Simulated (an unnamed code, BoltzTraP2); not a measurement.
# Carriers in KBr, part 3 of 3

How do electrons and holes move in KBr? Find the band edges, their curvature and the transport coefficients against doping.

unnamed code; DFT LDA, scalar-relativistic, plane waves, PAW.

So far, gap on the ground-state mesh (eV): step 2 (a first look on a coarse mesh) 3.47; step 3 (relaxing the structure) 4.02; step 5 (tight relaxation) 4.03; step 6 (band mesh and path) 4.03; step 7 (effective masses) 4.03.

## (9) The same bands in BoltzTraP2

BoltzTraP2 reads the same dense bands, as an independent check.

This step: DFT LDA, scalar-relativistic, plane waves, PAW; rigid bands, constant relaxation time (BoltzTraP2 26.3.1).

The run is started by

```
$ btp2 -vv -n 2 interpolate -m 5 -e -0.14 -E 0.14 boltztrap.boltztrap
$ btp2 -vv -n 2 integrate interpolation.bt2 250:800:250
```

Numbers of over 12 decimals in the logs are rounded to 6 here.

Output:

```text
[... loader messages cut ...]
INFO    │ successfully loaded a VASP calculation
INFO    │ Fermi energy: 0.200853
INFO    │ Number of independent second-order linear response tensors: 1
INFO    │ Nvalence (before BANDANA) = 16.0
INFO    │ BANDANA output
INFO    │ 5 0.032432 0.114961 True
INFO    │ 6 0.055403 0.114961 True
INFO    │ 7 0.055403 0.126820 True
INFO    │ 8 0.274886 0.401533 True
INFO    │ 9 0.322414 0.408475 True
INFO    │ 10 0.322414 0.438769 True
INFO    │ Nvalence (after BANDANA chops off low and high lying bands) = 6.0
INFO    │ there are 220 irreducible k points in the input
INFO    │ 1100 irreducible k points have been requested
INFO    │ 48 unique rotations
INFO    │ 52800 total k points in the sphere
INFO    │ 1372 irreducible k points have been generated
INFO    │ the interpolation took 0.418 s
INFO    │ about to save the results to <dir>
INFO    │ saving the results took 0.0816 s
INFO    │ successfully loaded a BT2 calculation
INFO    │ Fermi energy: 0.200853
INFO    │ sucessfully loaded interpolation.bt2
INFO    │ rebuilding the bands took 0.593 s
INFO    │ computing the DOS took 0.308 s
INFO    │ smoothing the DOS took 0.000643 s
INFO    │ Temperatures: [250. 500. 750.]
INFO    │ Fermi level from DFT: 0.200853
INFO    │ Refined Fermi level: 0.200790
INFO    │ Intrinsic chemical potential for each T: [0.20079032 0.20079032 0.20079032]
INFO    │ Chemical potentials: [0.05445029 0.0548458  0.05524132 0.05563683 0.05603234 0.05642786
INFO    │  ...
INFO    │ computing the FD moments took 0.285 s
INFO    │ trace output file: interpolation.trace
INFO    │ conductivity/seebeck output file: interpolation.condtens
INFO    │ Hall coefficient output file: interpolation.halltens
INFO    │ JSON output file: interpolation.btj
```

Wall time 4.9 s (2 threads of Intel Xeon Platinum 8488C (Sapphire Rapids), shared host); peak memory 0.4 GiB.

Resolved: 1.6 or more steps of the interpolation mesh to the thermal or Fermi wavevector, and some 400 points in the thermal shell; interpolated between the rows of .condtens and .halltens to the stated doping; x, y and z agree. Transport, by row:

| T (K) | doping (cm^-3, + holes) | mu - E_VBM (eV) | S x (uV/K) | sigma/tau x (1/(Ω m s)) | kappa_e/tau x (W/(m K s)) | R_H xyz, B along z (cm³/C) | resolved by the mesh |
| --- | --- | --- | --- | --- | --- | --- | --- |
| 250 | -1.00e21 | 4.924 | -17.6 | 5.84e19 | 3.43e14 | -0.00599 | yes |
| 250 | -3.00e20 | 4.499 | -18.6 | 2.24e19 | 1.21e14 | -0.0198 | no |
| 250 | -1.00e20 | 4.27 | -40.1 | 7.90e18 | 4.67e13 | -0.0638 | no |
| 250 | -3.00e19 | 4.138 | -83.6 | 2.58e18 | 1.46e13 | -0.21 | no |
| 250 | -1.00e19 | 4.075 | -139.1 | 8.99e17 | 4.47e12 | -0.619 | no |
| 250 | -1.00e18 | 4.006 | -318.4 | 9.09e16 | 4.21e11 | -6.21 | no |
| 250 | 1.00e18 | 0.101 | 617.1 | 2.94e16 | 1.38e11 | 3.26 | yes |
| 250 | 1.00e19 | 0.0507 | 419.3 | 2.94e17 | 1.39e12 | 0.325 | yes |
| 250 | 3.00e19 | 0.0256 | 326.1 | 8.82e17 | 4.22e12 | 0.108 | yes |
| 250 | 1.00e20 | -0.0053 | 227.9 | 2.93e18 | 1.44e13 | 0.0319 | yes |
| 250 | 3.00e20 | -0.0418 | 147.3 | 8.63e18 | 4.50e13 | 0.0104 | no |
| 250 | 1.00e21 | -0.1051 | 84.1 | 2.74e19 | 1.52e14 | 0.00289 | yes |
| 500 | -1.00e21 | 4.911 | -34 | 5.65e19 | 7.36e14 | -0.00615 | yes |
| 500 | -3.00e20 | 4.495 | -37 | 2.13e19 | 2.51e14 | -0.0207 | yes |
| 500 | -1.00e20 | 4.263 | -72.3 | 7.86e18 | 9.03e13 | -0.0633 | no |
| 500 | -3.00e19 | 4.124 | -136.7 | 2.55e18 | 2.56e13 | -0.208 | no |
| 500 | -1.00e19 | 4.047 | -216.7 | 8.68e17 | 8.25e12 | -0.624 | yes |
| 500 | -1.00e18 | 3.934 | -407.6 | 8.77e16 | 8.02e11 | -6.24 | yes |
| 500 | 1.00e18 | 0.25 | 721.1 | 2.75e16 | 2.83e11 | 3.01 | yes |
| 500 | 1.00e19 | 0.1504 | 523.1 | 2.74e17 | 2.85e12 | 0.3 | yes |
| 500 | 3.00e19 | 0.1022 | 429.2 | 8.22e17 | 8.57e12 | 0.0999 | yes |
| 500 | 1.00e20 | 0.0474 | 327.9 | 2.73e18 | 2.87e13 | 0.0298 | yes |
| 500 | 3.00e20 | -0.0079 | 240.2 | 8.06e18 | 8.71e13 | 0.00974 | yes |
| 500 | 1.00e21 | -0.0842 | 157.7 | 2.57e19 | 2.94e14 | 0.00274 | yes |
| 750 | -1.00e21 | 4.894 | -48.3 | 5.64e19 | 1.15e15 | -0.00617 | yes |
| 750 | -3.00e20 | 4.488 | -56.2 | 2.10e19 | 3.68e14 | -0.0207 | yes |
| 750 | -1.00e20 | 4.251 | -103.9 | 7.79e18 | 1.26e14 | -0.0629 | yes |
| 750 | -3.00e19 | 4.099 | -180.9 | 2.47e18 | 3.63e13 | -0.209 | no |
| 750 | -1.00e19 | 4.005 | -266.8 | 8.40e17 | 1.18e13 | -0.627 | yes |
| 750 | -1.00e18 | 3.845 | -460.9 | 8.48e16 | 1.16e12 | -6.26 | yes |
| 750 | 1.00e18 | 0.4231 | 793.6 | 2.51e16 | 3.96e11 | 2.71 | yes |
| 750 | 1.00e19 | 0.2741 | 595.5 | 2.51e17 | 3.98e12 | 0.271 | yes |
| 750 | 3.00e19 | 0.2025 | 501.3 | 7.53e17 | 1.19e13 | 0.0902 | yes |
| 750 | 1.00e20 | 0.1228 | 399 | 2.50e18 | 3.97e13 | 0.0269 | yes |
| 750 | 3.00e20 | 0.0466 | 308.5 | 7.42e18 | 1.19e14 | 0.0088 | yes |
| 750 | 1.00e21 | -0.0476 | 217.8 | 2.39e19 | 3.85e14 | 0.00248 | yes |

## (10) Results

| Property | Result |
| --- | --- |
| gap | 4.029 eV, indirect |
| valence-band maximum | M |
| conduction-band minimum | Γ |
| electron masses (mₑ) | 0.301, 0.301, 0.301 |
| hole masses (mₑ) | 0.377, 2.74, 2.74 |
| hole valleys | 3 |
| Seebeck coefficient at 300 K, n-type 1e19 cm⁻³ (x, y, z) | -158, -158, -158 µV/K |
| Seebeck coefficient at 300 K, p-type 1e19 cm⁻³ (x, y, z) | 446, 446, 446 µV/K |

KBr has an indirect gap of 4.03 eV at this level, from M to Γ, with conductivity masses of 0.30 mₑ (from the curvature) for electrons and 0.89 mₑ for holes. The conduction valley is nearly isotropic. At 1e20 cm⁻³ and 300 K the power factor over τ is larger for holes, by a factor of 12; equal relaxation times are assumed, which favours heavy bands. Between 1e17 and 1e18 cm⁻³ the Seebeck coefficient of holes falls by 198 µV/K, the (k/e) ln 10 = 198 µV/K a decade of a non-degenerate gas. Holes in wide-gap halides tend to trap themselves and hop, and such crystals are hard to dope, so the p-type rows are formal. Semilocal functionals usually give gaps that are too small, and light masses that are too light along with them. Spin–orbit coupling is left out, which can shift and split bands of the heavier elements.

[Launcher and loader lines and one remark on files are left out of these logs.]

[Logs are printed without paths, hosts, clocks, repeated set-up lines and the standing remarks that a program may print on its own settings, such as how far it seeks lower states.]

[Hosts, paths, dates, database ids (printed as entryN), source tags and the programs' standing remarks are cut or masked in the printed files.]
